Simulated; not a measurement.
# Monolayer H-WTe2: surface electronic structure, part 2 of 3

Wanted: the bands by layer, the work function or ionisation potential, and valence spectra of monolayer H-WTe2.

DFT, PBEsol, plane-wave PAW, default files, scalar-relativistic (the session's first sound run).

So far, gap on the k-mesh (eV): step 2 (relaxing the atoms) 1.32.

### Step 3. Bands by layer (continued)

A(k,E), total over k along the path and E. Zero: valence-band maximum.

Ten even steps from '0' (0.0 eV⁻¹) to '9' (5.3 eV⁻¹), each cell a mean:
```
000002333346865331000243544200
310000000256566310002324340012
022000004540002555420000015310
134656764200000121233466642332
223310121000000013333310012222
210012200000000000000000000012
000000000000000000000000000000
210000000000000000000000000012
013332100000000000002333333310
000000366789999854421012000000
000133244530002586433321300000
323201203146665002554322253223
000021120453334400012333212000
000222325200000162000000023300
567521330000000004200000012565
022245310000000000343333222230
310222200000000000033100000013
333222230000000002221232222233
333200003200000131002101110133
000000000023232100000220022200
000000000000000000000013310000
000000000000000000000000000000
```
Columns: k along the path (Å⁻¹) from 0 to 2.87; rows upwards: E (eV) from -7.05 to 3.89.

A(k,E), top over k along the path and E. Zero: valence-band maximum.

Ten even steps from '0' (0.00 eV⁻¹) to '9' (1.42 eV⁻¹), each cell a mean:
```
000002333347986332000133433200
100000000367677410002222240001
000000003540003554310000003100
123323454200000221221122210221
101100021000000013222100000001
000012200000000000000000000000
000000000000000000000000000000
000000000000000000000000000000
001111000000000000002334322100
000000355554445542210001000000
000134222210000255311110200000
333201102012111001454333354323
000021120243443200001222213000
000222223100000141000000023310
787521320000000003200000001577
022245200000000000343222212230
310222100000000000033100000013
333221120000000001221342232332
443200002200000121002112211234
000000000023222000000220022200
000000000000000000000023310000
000000000000000000000000000000
```
Columns: k along the path (Å⁻¹) from 0 to 2.87; rows upwards: E (eV) from -7.05 to 3.89.

A(k,E), middle over k along the path and E. Zero: valence-band maximum.

Values in eV⁻¹, 12 rows by 16 columns, each cell a mean:
```
0.34 0.05 0.17 0.41 0.35 0.63 0.90 0.81 0.48 0.17 0.17 0.72 1.09 1.17 0.37 0.37
0.48 1.27 1.20 1.12 0.91 0.55 0.03 0.25 0.75 0.85 0.70 0.23 0.69 0.93 1.24 0.44
1.15 0.80 0.58 0.57 0.36 0.02 0.01 0.01 0.18 0.52 0.74 1.39 1.02 0.79 0.76 1.12
0.10 0.04 0.08 0.08 0.02 0.02 0.02 0.02 0.02 0.03 0.03 0.03 0.03 0.03 0.04 0.10
0.71 0.70 0.64 0.48 0.14 0.20 0.29 0.23 0.12 0.06 0.23 0.30 0.26 0.45 0.73 0.71
0.03 0.06 0.22 0.60 1.48 1.65 1.55 1.64 1.92 1.42 0.90 0.67 0.59 0.20 0.04 0.03
0.35 0.28 0.25 0.37 0.44 1.23 1.56 1.51 0.41 0.39 0.66 0.72 0.58 0.52 0.37 0.35
0.52 0.59 0.50 0.61 0.81 0.20 0.04 0.06 0.61 0.50 0.04 0.07 0.15 0.32 0.54 0.48
0.27 0.41 0.67 0.48 0.05 0.01 0.01 0.01 0.02 0.30 0.67 0.51 0.57 0.48 0.50 0.30
0.42 0.35 0.41 0.48 0.30 0.02 0.01 0.02 0.12 0.46 0.37 0.19 0.15 0.17 0.20 0.38
0.12 0.17 0.02 0.01 0.23 0.45 0.47 0.49 0.36 0.04 0.06 0.27 0.13 0.17 0.21 0.11
0.01 0.01 0.00 0.00 0.01 0.01 0.02 0.02 0.01 0.01 0.01 0.01 0.12 0.07 0.01 0.01
```
Columns: k along the path (Å⁻¹) from 0 to 2.87; rows upwards: E (eV) from -7.05 to 3.89.

Peaks of A(k,E) at the labelled points: for each region the eleven nearest the zero at most, each over 6 % of that point's highest, and the highest may be left out; weight and spread sum the levels within three half widths or 0.3 eV, so near peaks share levels. Peaks of the spectral function, the first 40 of 74 rows:

| point | weight on | E (eV) | A (1/eV) | weight near the peak | rms spread of levels (eV) |
| --- | --- | --- | --- | --- | --- |
| K | total | -5.02 | 6.738 | 2 | 0.103 |
| K | total | -4.3 | 6.455 | 1 | 0 |
| K | total | -3.42 | 6.636 | 2 | 0.101 |
| K | total | -3.22 | 6.57 | 2 | 0.101 |
| K | total | -2 | 6.388 | 1 | 0 |
| K | total | 0 | 6.339 | 1 | 0 |
| K | total | 1.34 | 6.309 | 1 | 0 |
| K | total | 1.96 | 6.362 | 1 | 0 |
| K | total | 3.1 | 6.357 | 1 | 0 |
| K | top | -5.02 | 1.723 | 0.546 | 0.103 |
| K | top | -4.3 | 1.819 | 0.282 | 0 |
| K | top | -3.42 | 2.535 | 0.632 | 0.099 |
| K | top | -3.22 | 1.647 | 0.632 | 0.099 |
| K | top | -2 | 1.685 | 0.264 | 0 |
| K | top | 0 | 0.672 | 0.106 | 0 |
| K | top | 1.96 | 1.524 | 0.241 | 0 |
| K | top | 3.1 | 0.728 | 0.114 | 0 |
| K | middle | -5.02 | 1.846 | 0.449 | 0.1 |
| K | middle | -4.3 | 1.629 | 0.253 | 0 |
| K | middle | -3.4 | 0.57 | 0.521 | 0.066 |
| K | middle | -3.22 | 2.854 | 0.521 | 0.066 |
| K | middle | -2 | 2.242 | 0.351 | 0 |
| K | middle | 0 | 4.731 | 0.747 | 0 |
| K | middle | 1.34 | 5.366 | 0.854 | 0 |
| K | middle | 1.96 | 2.992 | 0.467 | 0 |
| K | middle | 3.1 | 4.304 | 0.679 | 0 |
| Γ | total | -5.88 | 6.307 | 1 | 0 |
| Γ | total | -2.26 | 6.363 | 1 | 0 |
| Γ | total | -1.72 | 12.66 | 2 | 0 |
| Γ | total | -0.76 | 19.04 | 3 | 0.003 |
| Γ | total | 3.42 | 12.88 | 4 | 0.143 |
| Γ | total | 3.7 | 13.31 | 5 | 0.218 |
| Γ | top | -5.88 | 1.441 | 0.229 | 0 |
| Γ | top | -2.26 | 2.004 | 0.32 | 0 |
| Γ | top | -1.72 | 0.894 | 0.138 | 0 |
| Γ | top | -0.76 | 2.452 | 0.387 | 0.004 |
| Γ | top | 3.42 | 3.987 | 1.285 | 0.143 |
| Γ | top | 3.7 | 4.427 | 1.593 | 0.214 |
| Γ | middle | -5.88 | 3.098 | 0.491 | 0 |
| Γ | middle | -2.26 | 1.171 | 0.173 | 0 |

The DOS has structure finer than the step of the table below, so its rows give means over 1 eV, whole bins alone (the curve runs from -15.1 to 5.87 eV). Peaks (eV: height): total -3.7: 3.63, -1.7: 3.91, 2.2: 5.53, 3.9: 4.00; Te 5p -4.9: 2.26, -3.7: 2.12, -1.9: 2.36, -1.4: 2.13; W 5d -1.3: 1.77, -0.7: 2.01, 1.7: 2.09, 2.2: 3.65; Te 5s -12.0: 1.25, -11.4: 1.46, -10.9: 2.59, -10.6: 2.59; W 6s 3.6: 0.457, 4.3: 0.505, 4.7: 0.315, 5.0: 0.374.

* holds the states left over by the projection beside any projected weight of its own. DOS against E, zero at the valence-band maximum; means over each step; values in states/eV/cell:

| E (eV) | total | Te 5p | W 5d | Te 5s | W 6s | W 6p* | Te 4d |
| --- | --- | --- | --- | --- | --- | --- | --- |
| -14 | 0.00300 | 5.7e-5 | 1.2e-5 | 0.00186 | 0.00107 | 0 | 6.1e-8 |
| -13 | 0.427 | 0.0236 | 0.00390 | 0.272 | 0.126 | 9.6e-4 | 2.8e-5 |
| -12 | 1.07 | 0.0791 | 0.0393 | 0.848 | 0.0996 | 0.00792 | 1.4e-4 |
| -11 | 2.28 | 0.103 | 0.244 | 1.86 | 0.0572 | 0.0150 | 3.5e-4 |
| -10 | 0.212 | 0.00214 | 0.0348 | 0.174 | 1.7e-4 | 4.7e-4 | 1.7e-5 |
| -9 | 0 | 0 | 0 | 0 | 0 | 0 | 0 |
| -8 | 0 | 0 | 0 | 0 | 0 | 0 | 0 |
| -7 | 3.3e-4 | 2.3e-4 | 3.8e-5 | 9.8e-6 | 4.5e-5 | 4.1e-6 | 1.2e-7 |
| -6 | 0.741 | 0.487 | 0.115 | 0.0373 | 0.0916 | 0.00994 | 4.3e-4 |
| -5 | 2.11 | 1.39 | 0.493 | 0.0875 | 0.109 | 0.0307 | 0.00121 |
| -4 | 2.08 | 1.27 | 0.531 | 0.146 | 0.0915 | 0.0405 | 0.00119 |
| -3 | 2.30 | 1.38 | 0.794 | 0.0610 | 0.0218 | 0.0397 | 0.00150 |
| -2 | 2.91 | 1.66 | 1.08 | 0.0867 | 0.0182 | 0.0588 | 0.00155 |
| -1 | 2.81 | 1.26 | 1.42 | 0.0352 | 0.0163 | 0.0765 | 0.00169 |
| 0 | 1.04 | 0.443 | 0.541 | 0.00449 | 0.0255 | 0.0313 | 2.5e-4 |
| 1 | 0.479 | 0.150 | 0.282 | 0.00741 | 0.0150 | 0.0244 | 2.6e-4 |
| 2 | 3.60 | 0.991 | 2.27 | 0.0658 | 0.0911 | 0.178 | 0.00168 |
| 3 | 1.96 | 0.811 | 0.822 | 0.0708 | 0.0828 | 0.176 | 0.00110 |
| 4 | 2.74 | 1.09 | 0.783 | 0.0710 | 0.295 | 0.501 | 0.00129 |
| 5 | 1.65 | 0.184 | 0.121 | 0.0376 | 0.222 | 1.08 | 3.2e-4 |

This run's widths, added to any smearing of the DOS itself: Gaussian 0.35 eV, Lorentzian 0.2 eV plus 0.03 an eV of depth. The intensity by binding energy, zero at the valence-band maximum; values in % of the maximum within 13 eV:

| binding energy (eV) | 21.2 eV | 100 eV | 1486.7 eV | 5950 eV | 8047.8 eV |
| --- | --- | --- | --- | --- | --- |
| -1.0 | 2.45 | 2.41 | 2.54 | 2.47 | 1.98 |
| -0.5 | 4.98 | 4.93 | 5.12 | 4.85 | 3.85 |
| 0.0 | 26.6 | 26.7 | 27.2 | 25.0 | 19.6 |
| 0.5 | 82.3 | 81.4 | 83.7 | 77.0 | 60.2 |
| 1.0 | 82.0 | 78.6 | 82.8 | 77.2 | 60.8 |
| 1.5 | 99.0 | 89.3 | 99.0 | 95.5 | 76.4 |
| 2.0 | 81.9 | 72.4 | 82.1 | 80.9 | 65.4 |
| 2.5 | 74.8 | 65.7 | 74.4 | 72.2 | 58.0 |
| 3.0 | 68.0 | 57.6 | 67.4 | 66.9 | 54.3 |
| 3.5 | 65.4 | 56.3 | 66.2 | 68.5 | 56.7 |
| 4.0 | 57.2 | 50.3 | 59.5 | 64.0 | 54.1 |
| 4.5 | 43.8 | 35.3 | 43.8 | 46.1 | 38.4 |
| 5.0 | 55.8 | 44.1 | 55.7 | 58.9 | 49.3 |
| 5.5 | 36.2 | 29.1 | 37.2 | 41.0 | 35.0 |
| 6.0 | 19.4 | 15.3 | 20.0 | 22.5 | 19.4 |
| 6.5 | 6.27 | 5.49 | 6.73 | 7.69 | 6.67 |
| 7.0 | 2.58 | 3.01 | 3.15 | 3.75 | 3.33 |
| 7.5 | 1.63 | 2.57 | 2.36 | 2.99 | 2.72 |
| 8.0 | 1.21 | 2.69 | 2.19 | 2.97 | 2.79 |
| 8.5 | 1.02 | 3.29 | 2.42 | 3.49 | 3.35 |
| 9.0 | 0.981 | 4.68 | 3.18 | 4.84 | 4.73 |
| 9.5 | 1.21 | 8.24 | 5.28 | 8.34 | 8.24 |
| 10.0 | 2.54 | 21.8 | 13.5 | 21.7 | 21.6 |
| 10.5 | 7.87 | 73.9 | 45.1 | 73.0 | 72.8 |
| 11.0 | 8.18 | 97.6 | 59.6 | 98.0 | 98.1 |
| 11.5 | - | 73.6 | 45.2 | 75.5 | 75.8 |
| 12.0 | - | 51.9 | 31.9 | 54.3 | 54.8 |
| 12.5 | - | 30.0 | 18.7 | 32.3 | 32.7 |
| 13.0 | - | 19.1 | 12.1 | 21.1 | 21.4 |
| 13.5 | - | 9.62 | 6.09 | 10.6 | 10.8 |
| 14.0 | - | 4.18 | 2.67 | 4.52 | 4.56 |
| 14.5 | - | 2.48 | 1.60 | 2.65 | 2.65 |
| 15.0 | - | 1.72 | 1.12 | 1.83 | 1.82 |

Maxima picked by a test of local sharpness, so broad peaks and shoulders can be missing; peaks within 0.45 eV of a curve's cut are left out. Valence peaks, by row:

| photon energy (eV) | binding energy (eV) | height (% of the maximum within 13 eV) | main shell | its share (%) |
| --- | --- | --- | --- | --- |
| 21.2 | 4.905 | 57.41 | Te 5p | 65 |
| 21.2 | 3.705 | 67.79 | Te 5p | 59.49 |
| 21.2 | 3.105 | 68.39 | Te 5p | 56.64 |
| 21.2 | 2.505 | 75.18 | Te 5p | 50.21 |
| 21.2 | 1.605 | 100 | W 5d | 50.55 |
| 21.2 | 0.7054 | 85.75 | W 5d | 65.59 |
| 100 | 10.86 | 100 | Te 5s | 88.43 |
| 100 | 4.905 | 45.42 | W 5d | 57.5 |
| 100 | 3.705 | 59.84 | W 5d | 59.58 |
| 100 | 2.505 | 65.98 | W 5d | 73.91 |
| 100 | 1.555 | 89.7 | W 5d | 74.97 |
| 100 | 0.7054 | 86.42 | W 5d | 85.25 |
| 1487 | 10.91 | 61.02 | Te 5s | 82.06 |
| 1487 | 4.905 | 57.13 | Te 5p | 54.52 |
| 1487 | 3.705 | 69.78 | Te 5p | 48.24 |
| 1487 | 3.105 | 67.84 | Te 5p | 47.66 |
| 1487 | 2.505 | 74.74 | W 5d | 54.5 |
| 1487 | 1.605 | 100 | W 5d | 55.29 |
| 1487 | 0.7054 | 87.6 | W 5d | 70.23 |
| 5950 | 10.91 | 100 | Te 5s | 89.8 |
| 5950 | 4.905 | 60.14 | Te 5p | 57.71 |
| 5950 | 3.755 | 73.49 | Te 5p | 51.17 |
| 5950 | 3.155 | 68.17 | Te 5p | 53.3 |
| 5950 | 2.505 | 72.57 | Te 5p | 48.37 |
| 5950 | 1.605 | 97.21 | Te 5p | 46.97 |
| 5950 | 0.7054 | 80.17 | W 5d | 62.57 |
| 8048 | 10.91 | 100 | Te 5s | 91.93 |
| 8048 | 4.905 | 50.18 | Te 5p | 58.35 |
| 8048 | 3.755 | 61.53 | Te 5p | 51.56 |
| 8048 | 3.205 | 55.74 | Te 5p | 55.11 |
| 8048 | 2.505 | 58.26 | Te 5p | 50.84 |
| 8048 | 1.655 | 78.2 | Te 5p | 49.84 |
| 8048 | 0.7054 | 62.5 | W 5d | 58.72 |

From the valence-band maximum. Planar mean, electrostatic potential against z:

z (Å), planar mean, electrostatic potential (eV) and a bar from the least value:
```
        0        4.7 ##############################
        1        4.7 ##############################
        2        4.7 ##############################
        3        4.7 ##############################
        4        4.7 ##############################
        5        4.7 ##############################
        6        3.6 ############################
        7       -3.3 ################
        8       -4.6 ##############
        9      -12.3 
       10       -6.5 ##########
       11       -0.3 #####################
       12       -1.2 ####################
       13        4.4 #############################
       14        4.7 ##############################
       15        4.7 ##############################
       16        4.7 ##############################
       17        4.7 ##############################
       18        4.7 ##############################
```

Shapes are the site's partial DOS without matrix elements, which overweights lines from ligand s bands. Table of intensity, W L-beta5 by emission energy less the core level's binding energy, zero at the valence-band maximum; read off at these points:

| emission energy less the core level's binding energy (eV) | intensity, W L-beta5 (% of the unpolarised maximum) |
| --- | --- |
| -15.00 | 7.34 |
| -14.50 | 8.21 |
| -14.00 | 9.25 |
| -13.50 | 10.5 |
| -13.00 | 11.9 |
| -12.50 | 13.4 |
| -12.00 | 15.1 |
| -11.50 | 16.6 |
| -11.00 | 18.0 |
| -10.50 | 19.2 |
| -10.00 | 20.2 |
| -9.50 | 21.3 |
| -9.00 | 22.7 |
| -8.50 | 24.7 |
| -8.00 | 27.5 |
| -7.50 | 31.1 |
| -7.00 | 35.8 |
| -6.50 | 41.5 |
| -6.00 | 48.2 |
| -5.50 | 55.6 |
| -5.00 | 63.4 |
| -4.50 | 71.4 |
| -4.00 | 79.2 |
| -3.50 | 86.5 |
| -3.00 | 92.8 |
| -2.50 | 97.4 |
| -2.00 | 99.8 |
| -1.83 | 100.0 |
| -1.50 | 99.2 |
| -1.00 | 95.1 |
| -0.50 | 87.7 |
| 0.00 | 77.8 |
| 0.50 | 66.8 |
| 1.00 | 56.2 |

Sums over each group's atoms; left-over states aren't shared out by site. Site centres, by row:

| group | element | shell | occupied states | centre of occupied part (eV) | centre up to the window's top (eV) |
| --- | --- | --- | --- | --- | --- |
| layer 1 | Te | 5s | 1.809 | -10.36 | -9.425 |
| layer 1 | Te | 5p | 4.055 | -3.208 | -1.389 |
| layer 1 | Te | 4d | 0.004172 | -3.411 | -1.069 |
| layer 2 | W | 6s | 0.6582 | -7.695 | -1.268 |
| layer 2 | W | 5d | 5.292 | -2.775 | -0.3578 |
| layer 3 | Te | 5s | 1.809 | -10.36 | -9.425 |
| layer 3 | Te | 5p | 4.055 | -3.208 | -1.389 |
| layer 3 | Te | 4d | 0.004172 | -3.411 | -1.069 |

Window up to 5.9 eV. Shell moments, by row:

| element | shell | occupied states an atom | centre of occupied part (eV) | rms width of occupied part (eV) | centre up to the window's top (eV) | rms width up to the window's top (eV) |
| --- | --- | --- | --- | --- | --- | --- |
| Te | 5s | 1.809 | -10.36 | 2.728 | -9.425 | 4.35 |
| Te | 5p | 4.055 | -3.208 | 2.099 | -1.389 | 3.407 |
| W | 6s | 0.6582 | -7.695 | 4.197 | -1.268 | 6.567 |
| W | 6p* | 0.3119 | -3.099 | 2.854 | 3.926 | 2.739 |
| W | 5d | 5.292 | -2.775 | 2.558 | -0.3578 | 3.342 |

Shapes are the site's partial DOS without matrix elements, which overweights lines from ligand s bands. Emission peaks, by row:

| line | energy (eV) | height (%) |
| --- | --- | --- |
| W L-beta5 | -1.855 | 100 |

The spectra weight each projected shell by its atomic cross section (Dirac–Hartree–Slater) and angular factor, for linear light with the analyser at 0° from the polarisation. Broadening, on top of any smearing of the DOS itself: a Gaussian of 0.35 eV and a Lorentzian of 0.2 eV plus 0.03 times the binding energy (full widths), Fermi edge at 77 K. Each atom is damped by exp[−depth/(λ cos θ)], θ = 75° from the normal, λ from the universal curve. Curves are cut 10 eV under the photon energy, above any shell that the free atom's threshold puts out of reach, or at the lower edge of the window: 11.2 eV at 21.2 eV, 15.2 eV at 100 eV, 15.2 eV at 1486.7 eV, 15.2 eV at 5950 eV and 15.2 eV at 8047.8 eV. A star in tables and legends marks shells that hold the states left over by the projection (1.4 % of the filled ones), a stand-in for orbitals that the files don't project on. Dipole terms alone, which is rough above 3 keV; no background, satellites or final-state effects.

How the area divides among the shells (%):

| shell | 21.2 eV | 100 eV | 1486.7 eV | 5950 eV | 8047.8 eV |
| --- | --- | --- | --- | --- | --- |
| Te 5s | 0.2 | 37.6 | 22.4 | 34.8 | 40.6 |
| Te 5p | 51.2 | 13.1 | 34.0 | 32.9 | 31.6 |
| W 6s | 0.0 | 0.6 | 1.1 | 2.2 | 2.7 |
| W 5d | 48.4 | 47.8 | 42.1 | 29.7 | 24.8 |

Regions along c: top from 10.6 to 15.1 Å, middle from 8.4 to 10.2 Å.

States with weight above 0.08 nearest the zero at K of the zone, within the window kept, -6.2 to 3.9 eV (levels that the program groups as degenerate share a row):

| E (eV) | weight, total | weight, top | weight, middle |
| --- | --- | --- | --- |
| -5.22 | 1.00 | 0.29 | 0.17 |
| -5.01 | 1.00 | 0.25 | 0.28 |
| -4.29 | 1.00 | 0.28 | 0.25 |
| -3.41 | 1.00 | 0.39 | 0.06 |
| -3.21 | 1.00 | 0.24 | 0.46 |
| -1.99 | 1.00 | 0.26 | 0.35 |
| 0.00 | 1.00 | 0.11 | 0.75 |
| 1.35 | 1.00 | 0.02 | 0.85 |
| 1.97 | 1.00 | 0.24 | 0.47 |
| 3.10 | 1.00 | 0.11 | 0.68 |

States with weight above 0.08 nearest the zero at Γ of the zone, within the window kept, -6.2 to 3.9 eV (levels that the program groups as degenerate share a row):

| E (eV) | weight, total | weight, top | weight, middle |
| --- | --- | --- | --- |
| -5.88 | 1.00 | 0.23 | 0.49 |
| -2.25 | 1.00 | 0.32 | 0.17 |
| -1.72 | 2.00 | 0.14 | 1.51 |
| -0.76 | 2.00 | 0.22 | 1.17 |
| -0.75 | 1.00 | 0.17 | 0.46 |
| 3.42 | 2.00 | 0.62 | 0.47 |
| 3.70 | 2.00 | 0.67 | 0.47 |

States with weight above 0.08 nearest the zero at M of the zone, within the window kept, -6.2 to 3.9 eV (levels that the program groups as degenerate share a row):

| E (eV) | weight, total | weight, top | weight, middle |
| --- | --- | --- | --- |
| -5.11 | 1.00 | 0.35 | 0.12 |
| -3.72 | 1.00 | 0.21 | 0.52 |
| -2.44 | 1.00 | 0.17 | 0.44 |
| -1.97 | 1.00 | 0.29 | 0.30 |
| -1.05 | 1.00 | 0.14 | 0.56 |
| -0.29 | 1.00 | 0.32 | 0.18 |
| 2.02 | 1.00 | 0.03 | 0.90 |
| 2.18 | 1.00 | 0.16 | 0.56 |
| 3.14 | 1.00 | 0.14 | 0.63 |
| 3.52 | 1.00 | 0.22 | 0.39 |

The largest force component on a free atom is 0.098 eV/Å. The relaxation held a dispersion term that this run leaves out, so the two needn't agree; the term doesn't enter the levels.

Cost of the run (SCF, states at listed k-points, fields at the nuclei and DOS, PBEsol, Te2W, 3 atoms, k-mesh 12×12×1, cutoff 420 eV): 41 s of wall time on 2 threads of AMD EPYC 7571, shared host.

(Continued in part 3 of 3.)

[Logs are printed without paths, hosts, clocks, repeated set-up lines and the standing remarks that a program may print on its own settings, such as how far it seeks lower states.]

[Hosts, paths, dates, database ids (printed as entryN), source tags and the programs' standing remarks are cut or masked in the printed files.]

[Maps of the electrostatic potential energy from the program leave out the sawtooth potential of an applied field or a dipole correction, so their vacuum need not be flat; work functions include it.]
